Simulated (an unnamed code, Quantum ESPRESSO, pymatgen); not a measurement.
**Which functional reproduces the cell of SrVO3?**

The experiment: a structure determination of SrVO3 (doi:10.1016/S0925-8388(02)01349-X, 2003; from the Crystallography Open Database) gives coordinates of symmetry Pm-3m and, in the standard setting, a = 3.8425 Å; the temperature isn't stated. Of 2 other database entries left by a screen for date, conditions and known doubts (one for each paper, copies merged, outliers from papers on other subjects dropped), 2 agree within 0.3 % on the edges; their volumes differ by -0.2 to -0.1 %. The calculations give a static lattice, without the thermal and zero-point expansion that the measured cell holds, so a cell somewhat smaller than measured can be the better one. How near does each level of theory come, and at what cost?

Main program and level: unnamed code; plane-wave DFT, scalar-relativistic, without spin-orbit coupling; levels PBE, LDA, PBEsol, RPBE, PBEsol+U, r2SCAN, PBE-D3(BJ) and r2SCAN+rVV10, program as each step says.

This is a report of a sequence of runs, with most program output left out.

### 1. Starting point

Symmetry: Pm-3m, No. 221, cubic system. The conventional cell has a = 3.842 Å, b = 3.842 Å, c = 3.842 Å, α = 90.00°, β = 90.00°, γ = 90.00°. Nearest to Sr lie 12 O at 2.72 Å. Nearest to V lie 6 O at 1.92 Å. Nearest to O lie 2 V at 1.92 Å and 4 Sr at 2.72 Å. Farther neighbours and most contacts between anions are not listed.

### 2. PBE, the base run

PBE is the base level; it sets the cell against which the other runs are read. The cutoff is 420 eV.

input.yaml reads:

```yaml
crystal:
  lattice:
    - [3.8425, 0.0, 0.0]
    - [0.0, 3.8425, 0.0]
    - [0.0, 0.0, 3.8425]
  atoms:
    - { symbol: Sr, position: [0.0, 0.0, 0.0] }
    - { symbol: V, position: [0.5, 0.5, 0.5], spin: 2.0 }
    - { symbol: O, position: [0.5, 0.0, 0.5] }
    - { symbol: O, position: [0.0, 0.5, 0.5] }
    - { symbol: O, position: [0.5, 0.5, 0.0] }
magnetization:
  spin_polarized: true
kpoints:
  mp_grid: { grid: [7, 7, 7] }
scf:
  occupations: { method: fermi_dirac, width: 0.05 }
hamiltonian:
  xc: pbe
  pseudopotentials: { kind: paw, paw: { folder: soft_1 } }
relax:
  f_tol: 0.01
  max_steps: 60
  cell: { stress_tol: 0.02 }
output:
  forces: true
  stress: true
  write_density: true
  write_potential: true
  elf: true
  volumetric_format: npy
```

The run is started by

```sh
> dft run input.yaml --threads 4 --pin off --max-ram 10240MiB --backend cpu --events-out ev --progress --plain --runs-dir out
```

The job ended after 5.4 s (4 threads of AMD EPYC 9R14 (Zen 4), shared host; peak memory 0.5 GiB; 19 s of CPU time).

Step by step:

```tsv
step	energy less that of the first step (eV)	largest force component (eV/Å)	pressure (GPa)	volume (Å³)
1	0.0000	0.0000	2.20	56.73
2	-0.0027	0.0000	0.39	57.27
3	-0.0025	0.0000	0.01	57.39
4*	-0.0047	0.0000	0.06	57.39
5	-0.0046	0.0000	0.00	57.41
6*	-0.0048	0.0000	0.00	57.41
```

Relaxation steps marked * repeat the geometry before them on a plane-wave basis chosen anew for their cell, so energy and pressure can jump there.

The run keeps the 48 symmetry operations that it works with, so distortions that break them were not tested.

```tsv
conventional cell, symmetrised	before	after	change
a (Å)	3.842	3.858	+0.4 %
b (Å)	3.842	3.858	+0.4 %
c (Å)	3.842	3.858	+0.4 %
volume (Å³/atom)	11.35	11.48	+1.2 %
```

Final coordinates:

```xyz
5
Lattice="3.8576 0.0000 0.0000 0.0000 3.8576 0.0000 0.0000 0.0000 3.8576" Properties=species:S:1:pos:R:3 pbc="T T T"
Sr    0.0000    0.0000    0.0000
V     1.9288    1.9288    1.9288
O     1.9288    0.0000    1.9288
O     0.0000    1.9288    1.9288
O     1.9288    1.9288    0.0000
```

Conventional cell: a = 3.8576 Å (+0.39 %); volume 11.481 Å³ an atom; the starting moments died out.

PBE: volume error +1.2 %.

ELF in the ac plane at fractional y = 0.500, with atoms of V and O within 0.2 Å of it. It is the smooth field of the valence electrons, not physical close to the nuclei.

Ten even steps from '0' (0.02) to '9' (0.80), each cell a mean:
```
00158986898300
00027999995100
43113566642113
87411122211258
99831356521499
79942788852698
47943788862696
68942788852698
99831577731599
98521123211378
54212344431125
11025899984101
00148987997300
00159964798400
```
Columns run along a (3.9 Å), rows up along c (3.9 Å). Atoms in or near the plane, at fractional coordinates: V at (0.50, 0.50), O at (0.00, 0.50), O at (0.50, 0.00).

Valence density in the ac plane at fractional y = 0.500, with atoms of V and O within 0.2 Å of it. It is the smooth field of the valence electrons, not physical close to the nuclei.

Values in e/Å³, 14 rows by 14 columns, each cell a mean:
```
 0  0  0  0  1  2  5  6  4  2  1  0  0  0
 0  0  0  0  0  1  2  3  2  1  0  0  0  0
 0  0  0  0  0  1  1  1  1  0  0  0  0  0
 1  0  0  0  0  0  1  1  1  0  0  0  0  1
 2  1  1  0  0  1  3  4  3  1  0  0  1  2
 6  4  2  1  1  4  8 11  7  3  1  1  2  4
 8  6  2  1  1  6 12 15 11  4  1  1  3  6
 6  4  2  1  1  4 10 12  8  3  1  1  2  5
 3  2  1  0  1  2  4  6  4  1  0  1  1  2
 1  1  0  0  0  1  1  1  1  0  0  0  0  1
 0  0  0  0  0  0  1  1  1  0  0  0  0  0
 0  0  0  0  0  1  2  2  2  1  0  0  0  0
 0  0  0  0  1  2  4  6  4  1  0  0  0  0
 0  0  0  0  1  3  6  8  6  2  1  0  0  0
```
Columns run along a (3.9 Å), rows up along c (3.9 Å). Atoms in or near the plane, at fractional coordinates: V at (0.50, 0.50), O at (0.00, 0.50), O at (0.50, 0.00).

### 3. LDA

LDA binds too strongly as a rule, so it should give a small cell.

Changes to input.yaml since step 2:

```diff
@@ -18,4 +18,4 @@
 hamiltonian:
-  xc: pbe
-  pseudopotentials: { kind: paw, paw: { folder: soft_1 } }
+  xc: lda
+  pseudopotentials: { kind: paw, paw: { folder: soft_1 }, xc_functional: pbe }
 relax:
@@ -27,5 +27 @@
   stress: true
-  write_density: true
-  write_potential: true
-  elf: true
-  volumetric_format: npy
```

It took 5.2 s on 4 threads; peak memory 0.49 GiB; 17 s of CPU time.

The PAW files were generated with PBE; the program regenerates their frozen core and local potential for this functional.

Conventional cell: a = 3.7730 Å (-1.81 %); volume 10.742 Å³ an atom; the starting moments died out.

LDA: volume error -5.3 %, against +1.2 % for PBE; the edges move by 2.19 % at most.

### 4. PBEsol

PBEsol was built with lattice constants of solids in mind.

Changes to input.yaml since step 3:

```diff
@@ -18,3 +18,3 @@
 hamiltonian:
-  xc: lda
+  xc: pbesol
   pseudopotentials: { kind: paw, paw: { folder: soft_1 }, xc_functional: pbe }
```

Wall time 5.4 s (4 threads); peak memory 0.49 GiB; 18 s of CPU time.

Conventional cell: a = 3.8098 Å (-0.85 %); volume 11.059 Å³ an atom; the starting moments died out.

PBEsol: volume error -2.5 %, against +1.2 % for PBE; the edges move by 1.24 % at most.

### 5. RPBE

RPBE strengthens the exchange enhancement, which loosens bonds further than PBE does.

Changes to input.yaml since step 4:

```diff
@@ -18,4 +18,4 @@
 hamiltonian:
-  xc: pbesol
-  pseudopotentials: { kind: paw, paw: { folder: soft_1 }, xc_functional: pbe }
+  xc: rpbe
+  pseudopotentials: { kind: paw, paw: { folder: soft_1 } }
 relax:
```

Elapsed: 6.4 s, on 4 threads; peak memory 0.49 GiB.

Conventional cell: a = 3.8931 Å (+1.32 %); volume 11.801 Å³ an atom; the starting moments died out.

RPBE: volume error +4.0 %, against +1.2 % for PBE; the edges move by 0.92 % at most.

### 6. PBE, fixed cell

Holding the measured cell shows how hard the functional pushes on it.

Changes to input.yaml since step 5:

```diff
@@ -18,3 +18,3 @@
 hamiltonian:
-  xc: rpbe
+  xc: pbe
   pseudopotentials: { kind: paw, paw: { folder: soft_1 } }
@@ -23,3 +23,2 @@
   max_steps: 60
-  cell: { stress_tol: 0.02 }
 output:
```

It took 1.2 s on 4 threads; peak memory 0.48 GiB.

Fixed cell: the pressure is +2.2 GPa, so this level wants a larger cell.

### 7. PBEsol+U (V 3.1 eV)

A Hubbard U on the d shell shifts its levels and weakens its share in the bonds.

Changes to input.yaml since step 6:

```diff
@@ -18,4 +18,7 @@
 hamiltonian:
-  xc: pbe
-  pseudopotentials: { kind: paw, paw: { folder: soft_1 } }
+  xc: pbesol
+  pseudopotentials: { kind: paw, paw: { folder: soft_1 }, xc_functional: pbe }
+  hubbard:
+    sites: [{ species: V, l: d, u_eff: 3.1 }]
+    projectors: ortho-atomic
 relax:
@@ -23,2 +26,3 @@
   max_steps: 60
+  cell: { stress_tol: 0.02 }
 output:
```

Elapsed: 69 s, on 4 threads; peak memory 1.2 GiB.

Conventional cell: a = 3.8369 Å (-0.14 %); volume 11.296 Å³ an atom; total moment 1.00 μB a primitive cell.

The relaxed structure has the symmetry R-3m, not Pm-3m.

PBEsol+U (V 3.1 eV): volume error -0.4 %, against -2.5 % for PBEsol; the edges move by 0.71 % at most. The moment changes too, from 0.00 to 1.00 μB, and moment and volume are coupled.

### 8. r2SCAN

The meta-GGA r2SCAN adds the kinetic-energy density and is more flexible than a GGA; it wants a higher cutoff. The cutoff is 500 eV.

Changes to input.yaml since step 7:

```diff
@@ -18,7 +18,4 @@
 hamiltonian:
-  xc: pbesol
-  pseudopotentials: { kind: paw, paw: { folder: soft_1 }, xc_functional: pbe }
-  hubbard:
-    sites: [{ species: V, l: d, u_eff: 3.1 }]
-    projectors: ortho-atomic
+  xc: r2scan
+  pseudopotentials: { kind: paw, paw: { folder: soft_1 } }
 relax:
```

The job ended after 4.3 s (4 threads; peak memory 0.63 GiB; 15 s of CPU time).

The PAW files were generated with PBE; the program regenerates their frozen core for this functional.

Conventional cell: a = 3.8425 Å (0.00 %); volume 11.347 Å³ an atom; total moment 1.00 μB a primitive cell.

r2SCAN: volume error 0.0 %, against +1.2 % for PBE; the edges move by 0.39 % at most. The moment changes too, from 0.00 to 1.00 μB, and moment and volume are coupled.

### 9. PBE-D3(BJ)

A dispersion term is added to PBE, to see how much it pulls the cell in.

Changes to input.yaml since step 8:

```diff
@@ -18,4 +18,5 @@
 hamiltonian:
-  xc: r2scan
+  xc: pbe
   pseudopotentials: { kind: paw, paw: { folder: soft_1 } }
+  dispersion: d3bj
 relax:
```

The job ended after 4.8 s (4 threads; peak memory 0.48 GiB; 16 s of CPU time).

Conventional cell: a = 3.8312 Å (-0.29 %); volume 11.247 Å³ an atom; the starting moments died out.

PBE-D3(BJ): volume error -0.9 %, against +1.2 % for PBE; the edges move by 0.68 % at most.

### 10. r2SCAN+rVV10

Semilocal functionals miss long-range dispersion, so an attractive term is added, which should shrink the cell. rVV10 is a nonlocal functional of the density, not a sum over atom pairs. The cutoff is 500 eV.

Changes to input.yaml since step 9:

```diff
@@ -18,5 +18,5 @@
 hamiltonian:
-  xc: pbe
+  xc: r2scan
   pseudopotentials: { kind: paw, paw: { folder: soft_1 } }
-  dispersion: d3bj
+  dispersion: rvv10
 relax:
```

Elapsed: 12 s, on 4 threads; peak memory 0.68 GiB; 42 s of CPU time.

Conventional cell: a = 3.8320 Å (-0.27 %); volume 11.254 Å³ an atom; total moment 1.00 μB a primitive cell.

r2SCAN+rVV10: volume error -0.8 %, against 0.0 % for r2SCAN; the edges move by 0.27 % at most.

### 11. All runs together

```tsv
run	Δa (%)	ΔV (%)	wall time
PBE	+0.39	+1.2	5.4 s
LDA	-1.81	-5.3	5.2 s
PBEsol	-0.85	-2.5	5.4 s
RPBE	+1.32	+4.0	6.4 s
PBEsol+U (V 3.1 eV)	-0.14	-0.4	69 s
r2SCAN	0.00	0.0	4.3 s
PBE-D3(BJ)	-0.29	-0.9	4.8 s
r2SCAN+rVV10	-0.27	-0.8	12 s
```

The unnamed code times are on 4 threads of AMD EPYC 9R14 (Zen 4), shared host.

### 12. Outcome

```json
{"measured volume": "11.347 Å³ an atom", "range over the levels shown, base settings": "-5.3 to +4.0 %", "a, r2SCAN": "3.8425 Å (measured 3.8425 Å)"}
```

**Reading.** Among the levels shown here at base settings, nearest the measured volume is r2SCAN (0.0 %) and furthest LDA (-5.3 %). Thermal and zero-point motion add to the measured volume, from a few tenths of a percent in stiff or open networks to a few percent in soft salts, soft metals and crystals of the lightest elements, and a static lattice lacks it, so the fair target lies somewhat below the measured value, by an amount that wasn't calculated. The other entries differ from the reference by up to 0.2 % in volume. The order among levels that lie close together is therefore not settled, and convergence was looked at for the base level at most. LDA and PBE bracket the measured volume, as they mostly do. Dispersion changes the volume by -2.1 points in PBE-D3(BJ) and -0.8 points in r2SCAN+rVV10. The U moves the volume by +2.1 points, the total moment from 0.00 to 1.00 μB and the absolute one from 0.00 to 1.30 μB; what a given U does depends on the projectors. All magnetic runs start ferromagnetic and no other order was tried. Where the real compound is an antiferromagnet or a paramagnet, as most 3d oxides, halides and chalcogenides are, the errors mix the functional with the wrong order and are no fair test of it. The base run ends metallic, which semilocal functionals often give for oxides and halides that have a gap; the true state of SrVO3 wasn't checked here. Among the unnamed-code levels shown, wall times run from 4.3 s (r2SCAN) to 69 s (PBEsol+U (V 3.1 eV)); they depend on the number of relaxation steps and on a shared host as well as on the functional. The series held 18 more runs that this account leaves out, of which 6 used unsound settings on purpose and 2 others didn't finish. Further levels at base settings are among them, so «nearest», «furthest» and the ranges hold for the levels shown alone.

[Logs are printed without paths, hosts, clocks, repeated set-up lines and the standing remarks that a program may print on its own settings, such as how far it seeks lower states.]

[Hosts, paths, dates, database ids (printed as entryN), source tags and the programs' standing remarks are cut or masked in the printed files.]

[Quantum ESPRESSO's closing line is left out.]

[This study's Quantum ESPRESSO runs used version 7.5.]
